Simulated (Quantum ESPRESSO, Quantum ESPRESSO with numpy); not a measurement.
# Al2O3: band edges, effective masses and transport, part 8 of 8

How do electrons and holes move in Al2O3? Find the band edges, their curvature and the transport coefficients against doping.

Quantum ESPRESSO 7.5; DFT PBEsol, scalar-relativistic, plane waves, GBRV ultrasoft pseudopotentials.

So far. Step 6 (Bands along a path): On this path the gap is direct, 4.17 eV, with the valence top at Γ and the conduction bottom at Γ. Step 9 (Curvature at the band edges): The refined gap is 4.165 eV, within a few meV of the value on the ground-state mesh.

### Step 10. Transport from the interpolated bands

Boltzmann transport with one relaxation time: doping only moves the chemical potential, and τ drops out of the Seebeck and Hall coefficients.

This step: DFT PBEsol, scalar-relativistic, plane waves, GBRV ultrasoft pseudopotentials (Quantum ESPRESSO with numpy post-processing).

Numbers from this step:

| Item | Value |
| --- | --- |
| hole density-of-states mass at 300 K | 10.9 m_e, all valleys |
| electron density-of-states mass at 300 K | 0.458 m_e, all valleys; rough where light |
| gap used | 4.165 eV |

Rigid bands, constant relaxation time; rows that the mesh does not resolve are left out. Transport, by row, the first 40 of 47 rows:

```csv
T (K),"doping (cm^-3, + holes)",mu - E_VBM (eV),S x (uV/K),S y (uV/K),S z (uV/K),sigma/tau x (1/(Ω m s)),sigma/tau y (1/(Ω m s)),sigma/tau z (1/(Ω m s)),kappa_e/tau x (W/(m K s)),kappa_e/tau y (W/(m K s)),kappa_e/tau z (W/(m K s)),S² sigma/tau x (W/(m K² s)),S² sigma/tau y (W/(m K² s)),S² sigma/tau z (W/(m K² s)),"R_H, B along z (cm³/C)",Lorenz number (1e-8 V²/K²),conductivity mass (m_e),minority/majority carriers,mean S with tau ~ 1/DOS (uV/K)
300,-1.00e21,4.891,-13.6,-15.1,-12.4,4.50e19,4.99e19,5.43e19,3.35e14,3.63e14,3.93e14,8.28e9,1.13e10,8.42e9,-0.00626,2.44,0.567,6.30e-83,-4.3
300,-3.00e20,4.507,-31.6,-31.2,-30.6,1.53e19,1.70e19,1.93e19,1.09e14,1.23e14,1.37e14,1.52e10,1.66e10,1.81e10,-0.0208,2.39,0.492,5.80e-76,-17.2
300,-1.00e20,4.33,-60.9,-63.5,-65.5,5.41e18,5.92e18,6.46e18,3.72e13,4.04e13,4.41e13,2.00e10,2.38e10,2.77e10,-0.0624,2.28,0.475,1.60e-72,-43.1
300,-1.00e19,4.183,-198.8,-203.6,-208,5.90e17,6.06e17,6.21e17,3.39e12,3.54e12,3.72e12,2.33e10,2.51e10,2.69e10,-0.625,1.95,0.465,4.80e-69,-163.1
300,-3.00e18,4.144,-295.7,-300.8,-305.2,1.79e17,1.82e17,1.85e17,9.90e11,1.03e12,1.08e12,1.57e10,1.65e10,1.72e10,-2.08,1.89,0.464,7.20e-68,-256.2
300,-1.00e18,4.113,-388.3,-393.4,-397.9,5.99e16,6.07e16,6.15e16,3.27e11,3.40e11,3.56e11,9.03e9,9.39e9,9.74e9,-6.25,1.87,0.464,7.10e-67,-347.5
300,-1.00e17,4.053,-585.8,-591,-595.5,6.00e15,6.07e15,6.15e15,3.26e10,3.39e10,3.54e10,2.06e9,2.12e9,2.18e9,-62.5,1.86,0.464,7.40e-65,-544.4
300,1.00e17,0.2353,978.6,988.5,993.2,7.70e14,4.73e14,3.84e14,3.25e9,2.31e9,1.83e9,7.37e8,4.62e8,3.79e8,67.7,1.51,5.2,7.50e-65,944.9
300,1.00e18,0.1758,780.2,790.1,794.7,7.70e15,4.73e15,3.84e15,3.25e10,2.31e10,1.83e10,4.69e9,2.95e9,2.43e9,6.77,1.51,5.2,7.50e-67,746.5
300,3.00e18,0.1474,685.5,695.4,700.1,2.31e16,1.42e16,1.15e16,9.76e10,6.93e10,5.49e10,1.09e10,6.86e9,5.65e9,2.26,1.51,5.2,8.30e-68,651.8
300,1.00e19,0.1162,581.8,591.7,596.3,7.70e16,4.73e16,3.84e16,3.25e11,2.31e11,1.83e11,2.61e10,1.66e10,1.37e10,0.677,1.52,5.2,7.40e-69,548.1
300,3.00e19,0.0876,487.3,497.2,501.7,2.31e17,1.42e17,1.15e17,9.77e11,6.93e11,5.50e11,5.48e10,3.51e10,2.90e10,0.225,1.52,5.2,8.20e-70,453.5
300,1.00e20,0.0557,383.8,393.8,398.2,7.67e17,4.72e17,3.84e17,3.26e12,2.32e12,1.84e12,1.13e11,7.33e10,6.10e10,0.0676,1.52,5.21,7.20e-71,350
300,3.00e20,0.0253,290.2,300.5,304.3,2.28e18,1.41e18,1.16e18,9.82e12,7.02e12,5.59e12,1.92e11,1.27e11,1.07e11,0.0225,1.54,5.23,7.30e-72,255.9
300,1.00e21,-0.0131,190.2,201.9,203.6,7.39e18,4.64e18,3.84e18,3.27e13,2.38e13,1.92e13,2.67e11,1.89e11,1.59e11,0.00673,1.59,5.33,5.00e-73,154.6
600,-1.00e21,4.886,-28.5,-28.5,-25.4,4.51e19,4.96e19,5.38e19,6.48e14,7.15e14,7.71e14,3.66e10,4.03e10,3.48e10,-0.00624,2.39,0.569,2.40e-41,-9.2
600,-3.00e20,4.501,-61.3,-61.1,-61.7,1.52e19,1.69e19,1.90e19,2.08e14,2.30e14,2.57e14,5.71e10,6.31e10,7.25e10,-0.0208,2.27,0.496,1.40e-37,-37.5
600,-1.00e20,4.318,-113.5,-116,-119.1,5.34e18,5.86e18,6.44e18,6.74e13,7.34e13,8.06e13,6.88e10,7.88e10,9.13e10,-0.0625,2.09,0.479,1.40e-35,-84.8
600,-3.00e19,4.204,-195.7,-199.8,-204.3,1.66e18,1.78e18,1.91e18,1.93e13,2.08e13,2.25e13,6.38e10,7.13e10,7.98e10,-0.208,1.94,0.473,4.30e-34,-160.7
600,-1.00e19,4.132,-283.2,-287.9,-292.8,5.63e17,5.98e17,6.34e17,6.27e12,6.74e12,7.27e12,4.52e10,4.95e10,5.44e10,-0.625,1.88,0.471,5.20e-33,-245
600,-3.00e18,4.064,-384.3,-389.2,-394.3,1.70e17,1.80e17,1.90e17,1.86e12,2.00e12,2.15e12,2.51e10,2.72e10,2.95e10,-2.08,1.86,0.47,6.40e-32,-344.7
600,-1.00e18,4.005,-478.2,-483.2,-488.3,5.68e16,5.99e16,6.32e16,6.19e11,6.64e11,7.15e11,1.30e10,1.40e10,1.51e10,-6.25,1.85,0.47,6.00e-31,-438.1
600,-1.00e17,3.886,-676.3,-681.3,-686.5,5.68e15,5.99e15,6.32e15,6.19e10,6.63e10,7.14e10,2.60e9,2.78e9,2.98e9,-62.5,1.85,0.47,6.10e-29,-636
600,1.00e17,0.5263,1035,1052,1052,5.52e14,3.80e14,3.14e14,2.58e9,2.04e9,1.68e9,5.92e8,4.20e8,3.48e8,71.5,0.842,6.78,6.10e-29,1007
600,1.00e18,0.4072,837,853.2,854.1,5.52e15,3.80e15,3.14e15,2.58e10,2.04e10,1.68e10,3.87e9,2.77e9,2.29e9,7.15,0.842,6.78,6.10e-31,808.9
600,3.00e18,0.3504,742.3,758.6,759.4,1.66e16,1.14e16,9.43e15,7.73e10,6.12e10,5.04e10,9.12e9,6.56e9,5.44e9,2.38,0.842,6.78,6.70e-32,714.2
600,1.00e19,0.2881,638.5,654.8,655.7,5.52e16,3.80e16,3.14e16,2.58e11,2.04e11,1.68e11,2.25e10,1.63e10,1.35e10,0.715,0.842,6.79,6.10e-33,610.5
600,3.00e19,0.2312,543.9,560.2,561,1.65e17,1.14e17,9.42e16,7.72e11,6.11e11,5.04e11,4.89e10,3.57e10,2.97e10,0.238,0.842,6.79,6.70e-34,515.8
600,1.00e20,0.1685,440.1,456.4,457.3,5.49e17,3.79e17,3.14e17,2.57e12,2.03e12,1.68e12,1.06e11,7.89e10,6.55e10,0.0715,0.843,6.81,6.00e-35,412.1
600,3.00e20,0.1103,345.4,361.9,362.6,1.63e18,1.13e18,9.35e17,7.64e12,6.05e12,4.99e12,1.94e11,1.48e11,1.23e11,0.0238,0.843,6.87,6.50e-36,317.6
600,1.00e21,0.0435,241.5,258.4,258.9,5.24e18,3.68e18,3.05e18,2.47e13,1.96e13,1.63e13,3.05e11,2.46e11,2.04e11,0.00714,0.844,7.07,5.30e-37,214.3
900,-1.00e21,4.879,-42.8,-42.8,-38.8,4.47e19,4.92e19,5.33e19,9.42e14,1.04e15,1.12e15,8.19e10,9.03e10,8.04e10,-0.00625,2.34,0.574,2.30e-27,-15.2
900,-3.00e20,4.49,-88.8,-88.5,-88.5,1.50e19,1.67e19,1.88e19,2.94e14,3.24e14,3.56e14,1.18e11,1.31e11,1.47e11,-0.0208,2.14,0.502,1.20e-24,-56.9
900,-1.00e20,4.295,-154.4,-156.3,-158.8,5.25e18,5.78e18,6.39e18,9.47e13,1.03e14,1.13e14,1.25e11,1.41e11,1.61e11,-0.0625,1.98,0.485,4.30e-23,-118.7
900,-3.00e19,4.159,-245,-248.2,-252,1.62e18,1.76e18,1.91e18,2.75e13,2.98e13,3.24e13,9.71e10,1.08e11,1.22e11,-0.208,1.88,0.479,8.30e-22,-205.8
900,-1.00e19,4.061,-335.5,-339.2,-343.4,5.44e17,5.88e17,6.37e17,9.05e12,9.77e12,1.06e13,6.13e10,6.77e10,7.51e10,-0.625,1.85,0.478,8.80e-21,-294.8
900,-3.00e18,3.963,-437.7,-441.6,-446,1.64e17,1.77e17,1.91e17,2.70e12,2.92e12,3.16e12,3.14e10,3.45e10,3.80e10,-2.08,1.84,0.477,1.00e-19,-396.4
900,-1.00e18,3.877,-532,-535.9,-540.3,5.47e16,5.89e16,6.36e16,9.00e11,9.70e11,1.05e12,1.55e10,1.69e10,1.86e10,-6.25,1.83,0.477,9.50e-19,-490.4
900,-1.00e17,3.698,-730.2,-734.1,-738.5,5.47e15,5.89e15,6.36e15,8.99e10,9.69e10,1.05e11,2.92e9,3.18e9,3.47e9,-62.5,1.83,0.477,9.60e-17,-688.6
900,1.00e17,0.8368,1062,1073,1075,3.95e14,2.91e14,2.42e14,2.43e9,1.46e9,1.46e9,4.45e8,3.35e8,2.80e8,79,0.64,9.11,9.60e-17,-
```

Mean of the diagonal. Seebeck coefficient against p-type doping:

```csv
p-type doping (cm^-3),300 K (μV/K),600 K (μV/K),900 K (μV/K)
1.0e17,987,1046,1070
1.0e18,788,848,872
3.0e18,694,753,777
1.0e19,590,650,673
3.0e19,495,555,579
1.0e20,392,451,475
3.0e20,298,357,380
1.0e21,199,253,275
```

The density of states has structure finer than the step of the table below, so its rows give means over 0.2 eV, whole bins alone (the curve runs from -1.5 to 5.66 eV). Peaks (eV: height): -0.46: 18.9, -0.26: 20.6.

Table of density of states by energy, zero at the valence-band maximum; means over each step:

```csv
energy (eV),density of states (states/eV/cell)
-1.4,4.70
-1.2,1.29
-1.0,0.0658
-0.8,3.60
-0.6,8.31
-0.4,8.35
-0.2,16.3
0.0,3.39
0.2,0
0.4,0
0.6,0
0.8,0
1.0,0
1.2,0
1.4,0
1.6,0
1.8,0
2.0,0
2.2,0
2.4,0
2.6,0
2.8,0
3.0,0
3.2,0
3.4,0
3.6,0
3.8,0
4.0,0
4.2,0.0469
4.4,0.145
4.6,0.213
4.8,0.274
5.0,0.354
5.2,0.443
5.4,0.538
```

Settings: bands on 8×8×8 points, 667 star functions (5 a point), sums on 48×48×48; no shift of the gap.

The thermal density-of-states mass of electrons, 0.46 mₑ, agrees with 0.44 mₑ from the curvature and the valley count.

### Step 11. Outcome

```
gap                                                      : 4.165 eV, direct
valence-band maximum                                     : Γ
conduction-band minimum                                  : Γ
electron masses (mₑ)                                     : 0.411, 0.438, 0.482
hole masses (mₑ)                                         : 4.97, 5.72, 11.8
Seebeck coefficient at 300 K, n-type 1e19 cm⁻³ (x, y, z) : -199, -204, -208 µV/K
Seebeck coefficient at 300 K, p-type 1e19 cm⁻³ (x, y, z) : 582, 592, 596 µV/K
```

**Reading.** Al2O3 has a direct gap of 4.17 eV at this level, from Γ to Γ, with conductivity masses of 0.44 mₑ (from the curvature) for electrons and 6.5 mₑ for holes. At 1e20 cm⁻³ and 300 K the power factor over τ is larger for holes, by a factor of 3.5; equal relaxation times are assumed, which favours heavy bands. Between 1e17 and 1e18 cm⁻³ the Seebeck coefficient of holes falls by 198 µV/K, the (k/e) ln 10 = 198 µV/K a decade of a non-degenerate gas. At 300 K and 1e18 cm⁻³ the holes give a Lorenz number of 1.51e-8 V²/K², against 1.86e-8 for one parabolic band: bands that are flat along one direction or narrow against kT pull it down (1.49e-8 in two dimensions). Holes this heavy tend to trap themselves as small polarons, for which band transport fails. Semilocal functionals usually give gaps that are too small, and light masses that are too light along with them. Principal masses come from a fit over all directions and scatter against single directions by up to about 15 % where the bands are not parabolic.

Measured cost of this study's runs, whether or not they are used above (Quantum ESPRESSO's pw.x, PBEsol, Al2O3, 10 atoms, cutoff 45 Ry), all on 8 MPI ranks of Arm Neoverse V1, shared host:

| run | k-mesh | dense mesh | runs | wall time |
| --- | --- | --- | --- | --- |
| SCF | 4×4×4 | – | 2 | 10 to 15 s each |
| cell relaxation | 4×4×4 | – | 1 | 2.7 min |
| states at fixed density | 8×8×8 | 8×8×8 | 1 | 30 s |
| bands at fixed density | – | – | 4 | 6.8 to 40 s each |

Each time is that of one step. Some steps read the files of earlier runs, which need not all be listed here.

[Launcher and loader lines and one remark on files are left out of these logs.]

[Logs are printed without paths, hosts, clocks, repeated set-up lines and the standing remarks that a program may print on its own settings, such as how far it seeks lower states.]

[Hosts, paths, dates, database ids (printed as entryN), source tags and the programs' standing remarks are cut or masked in the printed files.]
